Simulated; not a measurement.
**Starting-point dependence of the GW gap of Cs2TlCoF6 (Fm-3m)**

Aim: G0W0 for Cs2TlCoF6 (Fm-3m) on several starting functionals, at one mesh, band count and screening cutoff.

Main program and level: unnamed code; G0W0 on several functionals, plane waves, PAW.

In doubt: one-shot GW on d or f shells is unsure, so the values of those runs are not to be relied on.

## (1) The starting structure

It takes space group Fm-3m (No. 225, cubic). The conventional cell has a = 9.183 Å, b = 9.183 Å, c = 9.183 Å, α = 90.00°, β = 90.00°, γ = 90.00°. Cs has 12 F at 3.27 Å nearest. Tl has 6 F at 2.70 Å nearest. Nearest to Co lie 6 F at 1.89 Å. Nearest to F lie 1 Co at 1.89 Å and 1 Tl at 2.70 Å and 4 Cs at 3.27 Å. Farther neighbours and most contacts between anions are not listed.

The cell and positions are those that the Materials Project relaxed with its own functionals (PBE, PBE+U or r2SCAN), kept fixed. Spin-orbit coupling is left out unless a step names it.

## (2) G0W0 on LDA

Now the one-shot GW correction: screening in the RPA, then the self-energy of the levels asked for. This step takes PAW set soft_1 files.

This step: G0W0 on LDA, plane waves, PAW; PAW set soft_1.

input.yaml

```yaml
crystal:
  lattice:
    - [0.0, 4.5913357458, 4.5913357458]
    - [4.5913357458, 0.0, 4.5913357458]
    - [4.5913357458, 4.5913357458, 0.0]
  atoms:
    - { symbol: Cs, position: [0.25, 0.25, 0.25] }
    - { symbol: Cs, position: [0.75, 0.75, 0.75] }
    - { symbol: Tl, position: [0.5, 0.5, 0.5] }
    - { symbol: Co, position: [0.0, 0.0, 0.0] }
    - { symbol: F, position: [0.206089, 0.206089, 0.793911] }
    - { symbol: F, position: [0.206089, 0.793911, 0.793911] }
    - { symbol: F, position: [0.793911, 0.793911, 0.206089] }
    - { symbol: F, position: [0.206089, 0.793911, 0.206089] }
    - { symbol: F, position: [0.793911, 0.206089, 0.793911] }
    - { symbol: F, position: [0.793911, 0.206089, 0.206089] }
kpoints:
  mp_grid: { grid: [4, 4, 4] }
hamiltonian:
  xc: lda
  pseudopotentials: { kind: paw, paw: { folder: soft_1 }, xc_functional: pbe }
scf:
  occupations: { method: fixed }
gw:
  n_empty_bands: 1061
  ecut_chi: 180.0
  qp_bands: [v3, c3]
  qp_kpoints: band_edges
  screening: { model: contour_deformation }
```

Command:

```bash
> dft run input.yaml --threads 2 --pin off --max-ram 92160MiB --backend cuda --events-out ev --progress --plain --runs-dir out --devices 1 --max-vram 13GiB
```

Numbers of over 12 decimals in the logs are rounded to 6 here.

The log of the run:

```text
GPUs: using 1 of 1 available (devices: 1).
Engine: dft, x86_64-unknown-linux-gnu
Pseudopotentials: kind: paw
Pseudopotential: Cs, paw, valence charge 9, recommended cutoff 420 eV (normal), soft_1/Cs.paw
Pseudopotential: Tl, paw, valence charge 13, recommended cutoff 420 eV (normal), soft_1/Tl.paw
Pseudopotential: Co, paw, valence charge 17, recommended cutoff 420 eV (normal), soft_1/Co.paw
Pseudopotential: F, paw, valence charge 7, recommended cutoff 420 eV (normal), soft_1/F.paw
Functional definition: SPW92
  exchange = slater_x
  correlation = pw_c
device memory: the entry about to start is reckoned to put 2.7 GiB on a device that reports 49.1 GiB free (of which the cap on the GPU budget leaves the run 13.0 GiB)
GPU FFT provider: cuFFT
GPU libraries: cuBLAS 13.8.2, cuFFT 12.4.0, cuSOLVER 12.3.4
Crystal: 10 atoms, lattice volume = 193.574 Å³
Basis set: ecut = 420 eV, 3767 PW (Γ)
Bands: 55, of which v1, the nominal top of the filled ones, is band 45 counted from 1 (44 counted from 0)
Symmetry: 48 space group operations
Space group: Fm-3m (ITA 225), of the structure as read, at distance tolerance 5.8e-5 Å
k-points: 8 of 64
Non-local potential: Cs, projectors of the file, l = 0: 3, l = 1: 2, l = 2: 2, l = 3: 2
Non-local potential: Tl, projectors of the file, l = 0: 2, l = 1: 2, l = 2: 2, l = 3: 1
Non-local potential: Co, projectors of the file, l = 0: 3, l = 1: 2, l = 2: 3, l = 3: 1
Non-local potential: F, projectors of the file, l = 0: 2, l = 1: 2, l = 2: 1
PAW form: soft (Blöchl's): semilocal exchange-correlation on the pseudo side does not see the compensation charge
PAW frozen core: Cs, regenerated for the run's functional, and the local potential with it (the file was generated under x = pbe(κ = 0.804, μ = 0.219515), c = pbe(β = 0.066725))
PAW frozen core: Tl, regenerated for the run's functional, and the local potential with it (the file was generated under x = pbe(κ = 0.804, μ = 0.219515), c = pbe(β = 0.066725))
PAW frozen core: Co, regenerated for the run's functional, and the local potential with it (the file was generated under x = pbe(κ = 0.804, μ = 0.219515), c = pbe(β = 0.066725))
PAW frozen core: F, regenerated for the run's functional, and the local potential with it (the file was generated under x = pbe(κ = 0.804, μ = 0.219515), c = pbe(β = 0.066725))
PAW one-centre angular grid: Cs, 194 points (default); XC on 64 Gauss nodes
PAW one-centre angular grid: Tl, 590 points (default); XC on 64 Gauss nodes
PAW one-centre angular grid: Co, 590 points (default); XC on 64 Gauss nodes
PAW one-centre angular grid: F, 110 points (default); XC on 64 Gauss nodes
Initial density: superposition of atomic densities (chi_scale 0.1, normalization cell, long waves kept (reshape's long-wave potential 0.02 eV rms))
Initial wavefunctions: pseudopotential atomic-orbital guess
GPU buffer pool allocated for 91125 grid points (all kernels)
GPU transforms: local potential and band sums: pruned to the plane-wave sphere, on 45×45×45
Functional: x = slater, c = lda
SCF iter   1: F=—  HF=-32014.458042 eV  |F-HF|=—  |Δ(HF+E_count)|=         —  Δρ=3.26e-1  dr2=1.67e2  ethr=3.10e-3  ⟨swp⟩=5.0  Hψ=1397  notcnv=0  defer=63
preconditioner: auto → Resta (q_TF=auto, 2.401 Å⁻¹)  ε∞=4.7  [insulator: Δε(μ)=0.034 eV  Ē_g=12.504 eV  n_scr=58 (ndim 8)  ℏωp=24.2 eV  f_vac=0.009  ε∞_Penn≈4.7]
SCF iter   2: F=—  HF=-32047.321454 eV  |F-HF|=—  |Δ(HF+E_count)|=    3.29e1  Δρ=5.60e-1  dr2=6.11e2  ethr=3.10e-3  ⟨swp⟩=4.4  Hψ=1469  notcnv=0  defer=48  recentre
SCF iter   3: F=—  HF=-31991.186706 eV  |F-HF|=—  |Δ(HF+E_count)|=    5.61e1  Δρ=8.09e-2  dr2=1.11e1  ethr=3.10e-3  ⟨swp⟩=3.0  Hψ=1282  notcnv=0  defer=61
SCF iter   4: F=—  HF=-31989.602239 eV  |F-HF|=—  |Δ(HF+E_count)|=    1.58e0  Δρ=3.27e-2  dr2=1.44e0  ethr=3.10e-3  ⟨swp⟩=2.2  Hψ=733  notcnv=0  defer=64
SCF iter   5: F=—  HF=-31989.045146 eV  |F-HF|=—  |Δ(HF+E_count)|=   5.57e-1  Δρ=9.56e-3  dr2=1.34e-1  ethr=1.60e-3  ⟨swp⟩=2.2  Hψ=795  notcnv=0  defer=64
SCF iter   6: F=—  HF=-31989.034890 eV  |F-HF|=—  |Δ(HF+E_count)|=   1.03e-2  Δρ=9.06e-3  dr2=1.54e-1  ethr=1.49e-4  ⟨swp⟩=2.0  Hψ=880  notcnv=0  defer=64
SCF iter   7: F=—  HF=-31989.016843 eV  |F-HF|=—  |Δ(HF+E_count)|=   1.80e-2  Δρ=1.94e-3  dr2=1.34e-2  ethr=1.49e-4  ⟨swp⟩=2.0  Hψ=443  notcnv=0  defer=64
SCF iter   8: F=—  HF=-31989.013030 eV  |F-HF|=—  |Δ(HF+E_count)|=   3.81e-3  Δρ=1.29e-3  dr2=6.75e-3  ethr=1.49e-5  ⟨swp⟩=2.0  Hψ=552  notcnv=0  defer=64
SCF iter   9: F=—  HF=-31989.010632 eV  |F-HF|=—  |Δ(HF+E_count)|=   2.40e-3  Δρ=3.53e-4  dr2=2.32e-4  ethr=7.49e-6  ⟨swp⟩=2.0  Hψ=579  notcnv=0  defer=64
SCF iter  10: F=—  HF=-31989.010559 eV  |F-HF|=—  |Δ(HF+E_count)|=   7.35e-5  Δρ=9.36e-5  dr2=2.24e-5  ethr=2.57e-7  ⟨swp⟩=2.0  Hψ=587  notcnv=0  defer=55
SCF iter  11: F=—  HF=-31989.010555 eV  |F-HF|=—  |Δ(HF+E_count)|=   3.42e-6  Δρ=6.39e-5  dr2=5.97e-6  ethr=2.49e-8  ⟨swp⟩=2.0  Hψ=551  notcnv=0  defer=37
SCF iter  12: F=—  HF=-31989.010555 eV  |F-HF|=—  |Δ(HF+E_count)|=   2.91e-7  Δρ=5.22e-5  dr2=3.75e-6  ethr=6.64e-9  ⟨swp⟩=2.0  Hψ=730  notcnv=0  defer=37
SCF iter  13: F=—  HF=-31989.010555 eV  |F-HF|=—  |Δ(HF+E_count)|=   5.33e-7  Δρ=2.15e-5  dr2=6.87e-7  ethr=4.17e-9  ⟨swp⟩=1.0  Hψ=403  notcnv=0  defer=37
SCF iter  14: F=-31989.010554 eV  HF=-31989.010554 eV  |F-HF|=4.00e-8  |Δ(HF+E_count)|=   9.75e-8  Δρ=5.53e-6  dr2=4.37e-8  ethr=1.11e-10  ⟨swp⟩=9.5  Hψ=1752  notcnv=0
SCF 1 converged in 14 iterations: F = -31989.010554 eV  dr2 = 4.37e-8
  greatest PAW one-centre occupation: 1.000 electrons in one spin orbital (limit 2), on the Co atom at site 3 (counted from 0), in its partial waves of l = 1
device memory: the entry about to start is reckoned to put 3.3 GiB on a device that reports 49.1 GiB free (of which the cap on the GPU budget leaves the run 13.0 GiB)
NSCF: frozen V_eff on 8 k-points
the band table was solved once the SCF had ended and its energy, with any forces and stress, was formed, with the checks that follow a solve (1735 applications of the Hamiltonian). They found nothing against the state; the energy, forces and stress were not computed again (output.eigenvalues in the input reference)
device memory: the entry about to start is reckoned to put 5.5 GiB on a device that reports 49.1 GiB free (of which the cap on the GPU budget leaves the run 13.0 GiB)
NSCF: frozen V_eff on 8 k-points
G₀W₀ screening: q 1/8
[... further progress lines ...]
device memory: the entry about to start is reckoned to put 1.1 GiB on a device that reports 59.8 GiB free (of which the cap on the GPU budget leaves the run 13.0 GiB)
NSCF: frozen V_eff on 1 k-points
SCF converged after 14 iterations
Free energy (F): -31989.010554 eV
Harris-Foulkes:  -31989.010554 eV  (|F-HF|=4.00e-8)
Internal energy: -31989.010554 eV  (E = F + TS)
E sigma→0 (E₀):  -31989.010554 eV
Fermi energy:    4.952073 eV
--- Per-component energies (eV) ---
  E_band       = -763.796404
  E_kinetic    = 2013.511201
  E_local      = -10957.718097  (includes V_loc(G=0)·N_el)
  E_nonlocal   = 1341.124059
  E_hartree    = 4592.755285
  E_xc         = -1082.473075
  E_vxc        = -1100.838879  (∫ρ·V_xc dr)
  E_paw        = -22332.025474  (= ΣΔE_a)
  E_vpaw       = -1245.380866  (= ΣTr[D̂ρ^β])
  E_aug_tail   = 0.004046  (compensation charges beyond the density's cutoff)
  E_ewald      = -5565.685939
  E_core_change = 1.497440  (= ΣΔE_core)
  E_smearing   = -0.000000  (= −TS)
  E_closure    = -0.000000  (closes the sum)
  Σ components = -31989.010554   (vs F -31989.010554, Δ=0.00e0)
--- Band table (eV; the first three rows and the last of 8) ---
  k-point 0: bands = [... 41 lower, 2.3280, 4.9423, 4.9423, 4.9423, 6.2686, 6.2686, 8.8293, 8.8293, ... 6 higher]
  k-point 1: bands = [... 41 lower, 2.8006, 4.9185, 4.9388, 4.9388, 6.1072, 6.1072, 8.7177, 9.1696, ... 6 higher]
  k-point 2: bands = [... 41 lower, 3.1052, 4.8877, 4.9341, 4.9341, 5.9683, 5.9683, 8.8431, 9.4999, ... 6 higher]
  k-point 7: bands = [... 41 lower, 2.5437, 4.9043, 4.9043, 4.9519, 6.0711, 6.5115, 9.1862, 9.1862, ... 6 higher]
--- G₀W₀: contour deformation, 8 samples at zero and on the imaginary axis and 3 off it, 64 q-points, 1061 empty bands' worth ---
  eigenvalues of the whole cell's RPA ε∞ on this k-mesh (on a slab, of 1 + 4πα/V) = 3.2213, 3.2213, 3.2213; static W/v taken at q = 0 is 0.310433
  bands read: the sum over 1106 bands ends inside a degenerate multiplet in 1 slot, whose members it reads at an even weight; the widest, k=1: bands 1106 to 1107 (counted from 1) at 1/2 each
  gw.qp_kpoints: band_edges: 8 of 8 stored k-points solved, in 1 pass; an edge of the gap read off the rows below is read off those points alone
  `?` marks the rows in doubt; gw_qp.tsv's column doubts and the gw_qp event give each row's grounds
    ik  band        ε_KS         Σx   Σc(E_QP)       V_xc       Z   E_QP_lin       E_QP  E_QP is
     0    43      4.9423   -41.7456     8.4480   -32.8920  0.6222     4.5241     4.5367  root
     0    44      4.9423   -41.7456     8.4480   -32.8920  0.6222     4.5241     4.5367  root
     0    45      4.9423   -41.7456     8.4480   -32.8920  0.6222     4.5241     4.5367  root
     0    46      6.2686   -24.3470    -6.7909   -32.9934  0.6489     8.1941     8.1241  root
     0    47      6.2686   -24.3470    -6.7909   -32.9934  0.6489     8.1941     8.1241  root
     0    48      8.8293    -7.1889    -3.5982   -11.8823  0.8076     9.9330     9.9244  root
     1    43      4.9185   -41.7085     8.4644   -32.8508  0.6200     4.5130     4.5253  root
     1    44      4.9388   -41.7716     8.4620   -32.9081  0.6215     4.5249     4.5373  root
     1    45      4.9388   -41.7716     8.4620   -32.9081  0.6215     4.5249     4.5373  root
     1    46      6.1072   -23.3614    -6.6513   -31.8563  0.6609     8.0304     7.9508  root
     1    47      6.1072   -23.3614    -6.6513   -31.8563  0.6609     8.0304     7.9508  root
     1    48      8.7177    -7.3642    -3.6129   -12.0601  0.8114     9.8318     9.8007  root
     2    43      4.8877   -41.5851     8.4632   -32.7450  0.6175     4.4991     4.5109  root
     2    44      4.9341   -41.7643     8.4627   -32.9055  0.6209     4.5257     4.5379  root
     2    45      4.9341   -41.7643     8.4627   -32.9055  0.6209     4.5257     4.5379  root
     2    46      5.9683   -22.7555    -6.5677   -31.1704  0.6683     7.8946     7.8156  root
     2    47      5.9683   -22.7555    -6.5677   -31.1704  0.6683     7.8946     7.8156  root
     2    48      8.8431    -8.0308    -3.5812   -12.7125  0.8056     9.9668     9.9435  root
     3    43      4.9075   -41.7003     8.4752   -32.8345  0.6191     4.5046     4.5169  root
     3    44      4.9441   -41.8446     8.4799   -32.9638  0.6215     4.5309     4.5432  root
     3    45      4.9441   -41.8446     8.4799   -32.9638  0.6215     4.5309     4.5432  root
     3    46      6.1086   -22.6631    -6.4454   -30.9091  0.6676     7.9821     7.9092  root
     3    47      6.2737   -24.3974    -6.7979   -33.0512  0.6483     8.1998     8.1295  root
     3    48      8.8125    -8.8721    -3.8982   -13.8962  0.7707     9.9632     9.9383  root ?
     4    43      4.8914   -41.6590     8.4827   -32.7957  0.6175     4.4988     4.5108  root
[...]
6    47      6.5790   -24.2407    -6.4864   -32.4563  0.6390     8.3477     8.3082  root
     6    48      8.8517    -8.6180    -3.3788   -13.0989  0.8019     9.9761     9.9537  root
     7    43      4.9043   -41.7294     8.4917   -32.8540  0.6183     4.5088     4.5207  root
     7    44      4.9043   -41.7294     8.4917   -32.8540  0.6183     4.5088     4.5207  root
     7    45      4.9519   -41.9926     8.5182   -33.0768  0.6210     4.5423     4.5543  root
     7    46      6.0711   -23.2661    -6.6599   -31.7761  0.6623     8.0016     7.9211  root
     7    47      6.5115   -24.2832    -6.5333   -32.5695  0.6424     8.3132     8.2646  root
     7    48      9.1862    -8.5775    -3.4939   -13.2089  0.7913    10.3114    10.3237  root
```

Wall time 98 s (1 × NVIDIA H100 80GB HBM3 (shared by 6 runs) with 2 threads of AMD EPYC 7R13 (Zen 3), shared host); peak memory 4 GiB; 2.6 min of CPU time.

This step gave:

| Quantity | Value |
| --- | --- |
| bands summed | 1106 |
| RPA ε∞ on this mesh (eigenvalues) | 3.221, 3.221, 3.221 |
| plane waves in the screening matrix | 1067 |
| q-points in the mesh | 64 |
| G0W0 gap on the mesh | 3.261 eV |
| k of the valence top | 0, -0.5, -0.5 |
| k of the conduction bottom | 0, 0.25, -0.25 |
| starting gap on the mesh | 1.014 eV |
| Z at the valence top | 0.6210 |
| Z at the conduction bottom | 0.6686 |
| least direct G0W0 gap on the computed points | 3.275 eV |

The gap on the mesh goes from 1.01 eV to 3.26 eV, a correction of +2.25 eV. Between the two edge states, bare exchange in place of the xc potential would open the gap by 17.35 eV, and correlation takes back 15.10 eV.

[end of part 1 of 2]

[Paths, hosts, dates, memory and timing lines, banners, echoed tables and standing remarks are left out of the program output.]

[Logs are printed without paths, hosts, clocks, repeated set-up lines and the standing remarks that a program may print on its own settings, such as how far it seeks lower states.]

[Runs of the session that timed out or met a known fault of the program may be left out.]

[Cells called generated may have been cut or substituted from an entry of the Crystallography Open Database or the Materials Project.]

[Hosts, paths, dates, database ids (printed as entryN), source tags and the programs' standing remarks are cut or masked in the printed files.]
